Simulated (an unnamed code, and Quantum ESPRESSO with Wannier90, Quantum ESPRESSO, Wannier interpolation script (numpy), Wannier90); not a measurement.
**FeCo: Hall conductivities by two programs**

Aim: run one cell of FeCo through two programs and see how far the Hall conductivities agree.

Calculated with the unnamed code, and Quantum ESPRESSO with Wannier90; PBE, plane waves, spinors with spin–orbit coupling; Wannier interpolation.

### Step 1. Starting point

Symmetry: Pm-3m, No. 221, cubic system. The conventional cell has a = 2.857 Å, b = 2.857 Å, c = 2.857 Å, α = 90.00°, β = 90.00°, γ = 90.00°. Fe has 8 Co at 2.47 Å nearest. Co has 8 Fe at 2.47 Å nearest. Farther neighbours are not listed.

The cell is taken from the Crystallography Open Database. 

### Step 2. The state with spin–orbit coupling, the unnamed code

Anomalous and spin Hall currents need spin–orbit coupling here, so the states are spinors from the start. The run fixes the density and the energy scale for the windows of the Wannier step. With the coupling on, the direction of the moments lowers the symmetry and decides which components may be finite. A path through the zone is solved too, as a test for the model.

Starting order: parallel moments, majority spin along (0.58, 0.58, 0.58).

File input.yaml:

```yaml
crystal:
  lattice:
    - [2.857, 0.0, 0.0]
    - [0.0, 2.857, 0.0]
    - [0.0, 0.0, 2.857]
  atoms:
    - { symbol: Fe, position: [0.5, 0.5, 0.5], spin: 2.8, spin_axis: [0.57735027, 0.57735027, 0.57735027] }
    - { symbol: Co, position: [0.0, 0.0, 0.0], spin: 1.8, spin_axis: [0.57735027, 0.57735027, 0.57735027] }
kpoints:
  mp_grid: { grid: [7, 7, 7] }
  band_path:
    path:
      - [0.0, 0.0, 0.0]
      - [0.0, 0.5, 0.0]
      - [0.5, 0.5, 0.0]
      - [0.0, 0.0, 0.0]
      - [0.5, 0.5, 0.5]
      - [0.0, 0.5, 0.0]
    npoints: 15
scf:
  occupations: { method: fermi_dirac, width: 0.05 }
  n_extra_bands: 21
  max_iter: 120
  lower_state_search: "off"
hamiltonian:
  xc: pbe
  pseudopotentials: { kind: nc_fr }
magnetization:
  noncollinear: true
  spin_orbit: true
basis:
  ecutwfc: 1040.0
output:
  write_bands: true
  eigenvalues: true
checkpoint:
  write: ck
```

On the command line:

```
$ dft run input.yaml --threads 4 --pin off --max-ram 8192MiB --backend cpu --events-out ev --progress --plain --runs-dir out
```

Numbers of over 12 decimals in the logs are rounded to 6 here.

The program printed:

```text
Warning: basis.ecutwfc = 1040 eV is below the records' recommended 1306.14654 eV, and the density's cutoff is lower with it unless basis.ecutrho_ratio is high enough to keep the records' density cutoff: compare with a run at a higher cutoff
scf.n_extra_bands = 21 over 33 filled bands (N_el = 33.0): the run solves 54 bands
Engine: dft, aarch64-unknown-linux-gnu
Pseudopotentials: kind: nc_fr
[...]
k-point 0: bands = [... 29 lower, 17.2846, 17.3092, 17.3537, 17.3900, 19.2345, 19.2345, 19.9302, 19.9679, ... 17 higher]
  k-point 1: bands = [... 29 lower, 17.2173, 17.2301, 17.2674, 17.3733, 19.0208, 19.3127, 19.5474, 19.5909, ... 17 higher]
  k-point 2: bands = [... 29 lower, 16.9306, 17.1996, 17.2383, 17.6493, 18.4154, 18.7869, 18.8291, 19.4828, ... 17 higher]
  k-point 43: bands = [... 29 lower, 16.3934, 16.4374, 16.4446, 19.0246, 19.0260, 19.9048, 19.9060, 22.7021, ... 17 higher]
[key lines of the parts left out:]
SCF converged after 16 iterations
Magnetization: |M| = 4.5521 μB,  M = (+2.6282, +2.6282, +2.6282) μB
Free energy (F): -7574.040079 eV
Fermi energy:    18.413922 eV
```

It took 35 s on 4 threads of Arm Neoverse V1, shared host; peak memory 0.64 GiB; 2.2 min of CPU time.

Numbers from this step:

- Fermi energy: 18.41 eV
- magnetization: 4.552 μB

The run ends ferromagnetic, in the typed pattern.

The cutoff lies under the one recommended for these potentials, to save time; total energies need not be converged at it.

### Step 3. Overlaps and projections

The dense sums are done on a tight-binding model made from this coarse mesh. The frozen window covers the Fermi energy, where the model has to be best; the outer window reaches high to give the trial orbitals states to project on.

Trial orbitals: Fe 4s, Fe 4p, Fe 3d, Co 4s, Co 4p and Co 3d (36 spinor functions). The windows are counted from the Fermi energy of the run before: outer to 48.0 eV above it, frozen to 3.0 eV.

input.yaml, the sections that differ from step 2:

```yaml
kpoints:
  mp_grid: { grid: [7, 7, 7] }
checkpoint:
  read: ck
  post_process_only: true
output:
  wannier:
    kmesh: [5, 5, 5]
    projections:
      - { species: Fe, l: s, shell: 4 }
      - { species: Fe, l: p, shell: 4 }
      - { species: Fe, l: d, shell: 3 }
      - { species: Co, l: s, shell: 4 }
      - { species: Co, l: p, shell: 4 }
      - { species: Co, l: d, shell: 3 }
    seedname: w
    disentanglement:
      window: [9.17, 66.41]
      frozen_window: [9.17, 21.41]
      conv_tol: 1.0e-07
      mix: 0.5
    minimise: true
    stability_check: false
    conv_tol: 1.0e-05
    max_iter: 1500
    write_tb: true
    ahc: { kmesh: [15, 15, 15], sigma_tolerance_s_per_cm: 50.0 }
# crystal, scf, hamiltonian, magnetization, basis: as in step 2
```

The program printed:

```text
[...]
Fe: the file doesn't list 4p, so it is added from the neutral free atom
Co: the file doesn't list 4p, so it is added from the neutral free atom
[...]
Crystal: 2 atoms, lattice volume = 23.320 Å³
Basis set: ecut = 1040 eV, 1791 PW (Γ)
Bands: 54, of which v1, the nominal top of the filled ones, is band 33 counted from 1 (32 counted from 0)
Symmetry: 6 space group operations + 6 with time reversal
[...]
k-point 1: bands = [... 29 lower, 17.2173, 17.2301, 17.2674, 17.3733, 19.0208, 19.3127, 19.5474, 19.5909, ... 17 higher]
  k-point 2: bands = [... 29 lower, 16.9306, 17.1996, 17.2383, 17.6493, 18.4154, 18.7869, 18.8291, 19.4828, ... 17 higher]
  k-point 43: bands = [... 29 lower, 16.3934, 16.4374, 16.4446, 19.0246, 19.0260, 19.9048, 19.9060, 22.7021, ... 17 higher]
Wannier search: line search 1 of at most 1500: gauge-dependent spread (as the search counts it) 14.1050843 Å², largest recent change 3.5e0 Å² against conv_tol 1.0e-5 Å², 0 stops escaped
[key lines of the parts left out:]
Magnetization: |M| = 4.5521 μB,  M = (+2.6282, +2.6282, +2.6282) μB
Free energy (F): -7574.040079 eV
Fermi energy:    18.413922 eV
```

Elapsed: 84 s, on 4 threads; peak memory 1.4 GiB; 5.1 min of CPU time.

Read from the output:

| Quantity | Value |
| --- | --- |
| gauge-invariant spread | 20.03 Å² |
| total spread | 32.44 Å² |
| line searches of the spread | 19 |
| subspace iterations | 82 |

The run warns that some states missed the solver's threshold; the test on the path below shows whether that reached the model.

### Step 4. Berry-phase sums

The Berry curvature peaks sharply where spin–orbit coupling splits states near the Fermi energy, so the sum is repeated on finer meshes, and a temperature smooths the occupation step.

A script picks the subspace from the projections, lowers the spread by a short descent, and takes spin and orbital operators from the orthonormalised projections. Pairs of states closer than 0.02 eV are damped in the spin and orbital sums (the key broadening serves the optics alone). Meshes are rounded to multiples of the Wannier mesh, and the results are averaged over the point group, which imposes its zeros and equalities. The tops of the windows are set anew from the energies on the Wannier mesh. Vectors are given as (σ_yz, σ_zx, σ_xy). The axis is that of the majority spin, which the programs print as a positive magnetization (up less down electrons); the magnetic moment of electrons points against their spin, so papers that count along it give the other sign.

File berry.in:

```
seed = w
model = projections
fermi_energy = 18.41392
temperature = 300
threads = 4
electrons = 17
moments = 1.586 1.586 1.586  1.032 1.032 1.032
meshes = 35 35 35  75 75 75  110 110 110
reduce_mesh = true
outer_window = 9.17 66.16
frozen_window = 9.17 21.41
subspace_iterations = 15
spread_steps = 150
start = atomic
broadening = 0.05
plane = -0.5 -0.5 -0.0  1 0 0  0 1 0
plane_points = 61
node_window = 0.2
node_mesh = 14
tight_binding_limit = true
bands_file = bands.tsv
path = 0 0 0  0 0.5 0  0.5 0.5 0  0 0 0  0.5 0.5 0.5  0 0.5 0
check_window = 1.5
```

On the command line:

```
$ python berry.py berry.in
```

The program printed:

```text
Wannier interpolation of Berry-phase quantities

 bands 88, functions 36, k-points 125 (5 5 5), neighbours 6
 states in the outer window: 64 to 71; frozen: 20 to 24
 subspace: Omega_I = 20.1129 A^2 after 15 iterations; least singular value of the projections 7.36e-02; spread descent 46 steps; share on the trial orbitals 0.9892
 total spread 32.7271 A^2
   n      centre (A)                     spread (A^2)
   1    1.4285    1.4285    1.4285     1.3157
   2    1.4285    1.4285    1.4285     1.3165
   3    1.4285    1.4285    1.4285     1.5025
   4    1.4285    1.4285    1.4285     1.5372
   5    1.4285    1.4285    1.4285     1.5025
   6    1.4285    1.4285    1.4285     1.5373
[...]
sums are averaged over 12 operations of the point group (6 with time reversal)
 Fermi level of the model for 17 electrons at 300 K: 18.4199 eV (+6 meV from the typed one)

 bands on the path within 1.5 eV of the Fermi level: miss against the run's own, r.m.s. 5.4 meV, largest 37 meV (1188 levels)
 model ready after 39 s

 anomalous Hall conductivity at the Fermi level (S/cm)
   mesh            T = 0: yz          zx          xy    |  T: yz          zx          xy       seconds   points summed
   35   35   35       -127.8      -127.8      -127.8  |      -129.5      -129.5      -129.5      39.8     42875
   75   75   75       -146.4      -146.4      -146.4  |      -136.1      -136.1      -136.1      36.8     43000
  110  110  110       -141.8      -141.8      -141.8  |      -144.2      -144.2      -144.2     108.9    128000
 mesh 35 35 35: spin Hall z:xy x:yz y:zx     435.0     435.0     435.0; orbital    2068.9    2068.9    2068.9; Nernst  -0.103  -0.103  -0.103
 mesh 75 75 75: spin Hall z:xy x:yz y:zx     374.9     374.9     374.9; orbital    2055.3    2055.3    2055.3; Nernst  -0.148  -0.148  -0.148
 mesh 110 110 110: spin Hall z:xy x:yz y:zx     416.0     416.0     416.0; orbital    2068.1    2068.1    2068.1; Nernst  -0.148  -0.148  -0.148
 without the off-diagonal position elements, mesh 75 75 75, at T:      -133.7      -133.7      -133.7
 largest part removed by the averaging on the shifted mesh 35 35 35 (noise of model and mesh): ahc 12, shc 61, ohc 41

 at the Fermi level, T = 300 K: states below 17.000, density of states 1.273 /eV a cell
 anomalous Nernst conductivity yz zx xy (A/(m K)):    -0.148    -0.148    -0.148
 plasma energies xx yy zz (eV):    6.288    6.288    6.288
 spin moment of the model (muB):    2.670    2.670    2.670
 orbital moment about the atoms (muB):   0.0812   0.0812   0.0812
 spin Hall conductivity ((hbar/e) S/cm); rows current, columns field
   x         0.0     -189.1      189.1
           226.4       28.9      416.0
          -226.4     -416.0      -28.9
   y       -28.9     -226.4     -416.0
           189.1        0.0     -189.1
           416.0      226.4       28.9
   z        28.9      416.0      226.4
          -416.0      -28.9     -226.4
          -189.1      189.1        0.0
 orbital (atom-centred) Hall conductivity ((hbar/e) S/cm); rows current, columns field
   x         0.0       -4.1        4.1
            -3.8        0.2     2068.1
             3.8    -2068.1       -0.2
   y        -0.2        3.8    -2068.1
             4.1        0.0       -4.1
          2068.1       -3.8        0.2
   z         0.2     2068.1       -3.8
         -2068.1       -0.2        3.8
            -4.1        4.1        0.0
[...]
curvature map on 61 x 61 points: largest |Omega| x y z (A^2)       47.9       47.9        6.0

 touching points of neighbouring bands within 0.2 eV: 12 found (7 s; the search isn't exhaustive)
    k (fractional)              lower band  E-EF (eV)  Chern number
  -0.3094  -0.1039   0.0000       19       0.195 line or unresolved
  -0.1039  -0.3094   0.0000       19       0.195 line or unresolved
   0.0000  -0.3094  -0.1039       19       0.195 line or unresolved
  -0.3094   0.0000  -0.1039       19       0.195 line or unresolved
   0.0000  -0.1039  -0.3094       19       0.195 line or unresolved
  -0.1039   0.0000  -0.3094       19       0.195 line or unresolved
   0.0624   0.0624   0.3582       19       0.107 line or unresolved
   0.0624   0.3582   0.0624       19       0.107 line or unresolved
   0.3582   0.0624   0.0624       19       0.107 line or unresolved
  -0.0092   0.0097   0.4434       20      -0.183       +1
   0.4434  -0.0092   0.0097       20      -0.183       +1
  -0.0092   0.4434   0.0097       20      -0.183       +1

 done after 262 s
```

Wall time 4.4 min (4 threads); peak memory 0.58 GiB; 16 min of CPU time.

The model follows the run's bands within 1.5 eV of the Fermi energy to 5.4 meV r.m.s. and 37 meV at worst, inside the 50 and 400 meV that were set as limits.

On the meshes from coarse to fine the Hall conductivity along the spin axis at 300 K reads -224, -236 and -250 S/cm. The last step changes it by about 6 %, in the same direction as the step before and not much less, so it is still drifting.

T = 300 K, mesh [110, 110, 110]. The anomalous Hall conductivity, yz = zx = xy by shift of the Fermi energy, zero at the neutral filling:

```tsv
shift of the Fermi energy (eV)	anomalous Hall conductivity, yz = zx = xy (S/cm)
-1.50	448
-1.40	7.9
-1.30	-128
-1.20	-359
-1.10	-376
-1.00	-283
-0.90	-84.4
-0.80	-148
-0.65	-100
-0.55	-79.4
-0.45	-75.3
-0.35	-69.7
-0.25	-126
-0.15	-150
-0.05	-150
0.00	-144
0.05	-130
0.15	-39.7
0.25	42.3
0.35	-214
0.45	-472
0.55	-401
0.65	-248
0.80	-17.7
0.90	192
1.00	24.2
1.10	-203
1.20	-123
1.30	-19
1.40	-21.3
1.50	-31.6
```

### Step 5. Self-consistent run, Quantum ESPRESSO

The second program starts from the same cell and the same pattern of moments (typed as fractions of the valence charge, somewhat larger).

Starting order: parallel moments, majority spin along (0.58, 0.58, 0.58).

File scf.in:

```
&control
  calculation = 'scf', prefix = 'w', outdir = './tmp', pseudo_dir = './pseudo'
/
&system
  ibrav = 0, nat = 2, ntyp = 2
  ecutwfc = 82
  occupations = 'smearing', smearing = 'fd', degauss = 0.003675
  nbnd = 55
  noncolin = .true., lspinorb = .true.
  starting_magnetization(1) = 0.262, angle1(1) = 54.7356, angle2(1) = 45.0000
  starting_magnetization(2) = 0.159, angle1(2) = 54.7356, angle2(2) = 45.0000
/
&electrons
  conv_thr = 1e-09, mixing_beta = 0.4, mixing_mode = 'plain', electron_maxstep = 100
/
CELL_PARAMETERS angstrom
 2.85700000 0.00000000 0.00000000
 0.00000000 2.85700000 0.00000000
 0.00000000 0.00000000 2.85700000
ATOMIC_SPECIES
 Fe 1.0 Fe.upf
 Co 1.0 Co.upf
ATOMIC_POSITIONS crystal
 Fe 0.50000000 0.50000000 0.50000000
 Co 0.00000000 0.00000000 0.00000000
K_POINTS automatic
 7 7 7 0 0 0
```

On the command line:

```
$ OMP_NUM_THREADS=1 mpirun -n 4 pw.x -nk 4 -in scf.in > scf.out
```

The program printed:

```text
[excerpt: banner, timings and solver notes left out]
Program PWSCF v.7.5 starts
     bravais-lattice index     =            0
     lattice parameter (alat)  =       5.3989  a.u.
     unit-cell volume          =     157.3719 (a.u.)^3
     number of atoms/cell      =            2
     number of atomic types    =            2
     number of electrons       =        33.00
     number of Kohn-Sham states=           55
[...]
Called by *egterg:
     Called by h_psi:
     General routines
     Parallel routines
=------------------------------------------------------------------------------=
   JOB DONE.
=------------------------------------------------------------------------------=
=------------------------------------------------------------------------------=
   JOB DONE.
=------------------------------------------------------------------------------=
[key lines of the parts left out:]
total magnetization       =     2.63     2.63     2.63 Bohr mag/cell
!    total energy              =    -556.69030471 Ry
the Fermi energy is    18.4146 ev
convergence has been achieved in  12 iterations
```

Hardware: 4 MPI ranks.

Numbers from this step:

```
Fermi energy           : 18.41 eV
magnetization          : 2.63, 2.63, 2.63 μB
absolute magnetization : 4.89 μB
```

The run ends ferromagnetic, in the typed pattern.

### Step 6. Non-self-consistent run

This interface needs every point of a uniform mesh, without symmetry, and many empty states for the outer window.

File nscf.in:

```
&control
  calculation = 'nscf', prefix = 'w', outdir = './tmp', pseudo_dir = './pseudo', verbosity = 'low'
/
&system
  ibrav = 0, nat = 2, ntyp = 2
  ecutwfc = 82
  occupations = 'smearing', smearing = 'fd', degauss = 0.003675
  nbnd = 90
  noncolin = .true., lspinorb = .true.
  starting_magnetization(1) = 0.262, angle1(1) = 54.7356, angle2(1) = 45.0000
  starting_magnetization(2) = 0.159, angle1(2) = 54.7356, angle2(2) = 45.0000
  nosym = .true., noinv = .true.
/
&electrons
  conv_thr = 1e-09, mixing_beta = 0.4, mixing_mode = 'plain', electron_maxstep = 100, diago_full_acc = .true.
/
CELL_PARAMETERS angstrom
 2.85700000 0.00000000 0.00000000
 0.00000000 2.85700000 0.00000000
 0.00000000 0.00000000 2.85700000
ATOMIC_SPECIES
 Fe 1.0 Fe.upf
 Co 1.0 Co.upf
ATOMIC_POSITIONS crystal
 Fe 0.50000000 0.50000000 0.50000000
 Co 0.00000000 0.00000000 0.00000000
K_POINTS crystal
125
 0.0000000000 0.0000000000 0.0000000000 0.00800000
 0.0000000000 0.0000000000 0.2000000000 0.00800000
 0.0000000000 0.0000000000 0.4000000000 0.00800000
 ... (the rest of the uniform mesh)
```

On the command line:

```
$ OMP_NUM_THREADS=1 mpirun -n 4 pw.x -nk 4 -in nscf.in > nscf.out
```

The program printed:

```text
[excerpt: banner, timings and solver notes left out]
[banner, memory and clock lines left out]
     bravais-lattice index     =            0
     lattice parameter (alat)  =       5.3989  a.u.
     unit-cell volume          =     157.3719 (a.u.)^3
     number of atoms/cell      =            2
     number of atomic types    =            2
     number of electrons       =        33.00
     number of Kohn-Sham states=           90
     kinetic-energy cutoff     =      82.0000  Ry
     charge density cutoff     =     328.0000  Ry
[...]
new r_m :   0.3572 (alat units)  1.9287 (a.u.) for type    2
     The potential is recalculated from file :
     ./tmp/w.save/charge-density
     Starting wfcs are   40 randomized atomic wfcs +   50 random wfcs
     Band Structure Calculation
     End of band structure calculation
     Number of k-points >= 100: set verbosity='high' to print the bands.
     the Fermi energy is    18.4035 ev
     (compare with:    18.4146 eV, computed in scf)
     XML data file, pseudopotentials, collected wavefunctions
```

### Step 7. The interface to Wannier90

Overlaps between neighbouring points give spreads and the position operator; the spin matrices serve the spin current.

File pw2wan.in:

```
&inputpp
  outdir = './tmp', prefix = 'w', seedname = 'w'
  write_mmn = .true., write_amn = .true., write_spn = .true., spn_formatted = .true.
/
```

On the command line:

```
$ OMP_NUM_THREADS=1 mpirun -n 4 pw2wannier90.x -in pw2wan.in > pw2wannier90.out
```

The program printed:

```text
[excerpt: banner, timings and solver notes left out]
[banner, memory and clock lines left out]
     Reading nscf_save data
     ./tmp/w.save/
     IMPORTANT: XC functional enforced from input :
     Exchange-correlation= PBE
                           (   1   4   3   4   0   0   0)
     Any further DFT definition will be discarded
     Please, verify this is what you really want
     Reading collected, re-writing distributed wavefunctions
      Spin CASE ( non-collinear )
  Wannier mode is: standalone
  -----------------
  *** Reading nnkp
  -----------------
[...]
0.500000    0.500000    0.500000  1  1  1    1.000000
[... cut ...]
  *** Compute  A projections
  Number of local k points =      125
  AMN calculated
  ---------------
  *** Compute  M
  ---------------
  Number of local k points =      125
  MMN calculated
  ------------------
  *** Compute  Spin
  ------------------
  Number of local k points =      125
  SPIN calculated
  *** Orbital terms are not computed
  *** SHC terms are not computed
  ----------------
  *** Write bands
  ----------------
  *** Plot info is not printed
  *** Parity info is not printed
  ------------
  *** Stop pp
  ------------
     Internal routines:
     Internal routines:
```

(Continued in part 2 of 2.)

[Logs and program files are shortened in this print: banners, set-up blocks, solver, clock and traceback lines can be left out without a mark of their own.]

[Logs are printed without paths, hosts, clocks, repeated set-up lines and the standing remarks that a program may print on its own settings, such as how far it seeks lower states.]

[Hosts, paths, dates, database ids (printed as entryN), source tags and the programs' standing remarks are cut or masked in the printed files.]

[Where a cell is said to come from a database of computed structures, the database is the Materials Project.]

[Lattice constants of own cells that a recipe calls measured were typed without a cited source.]
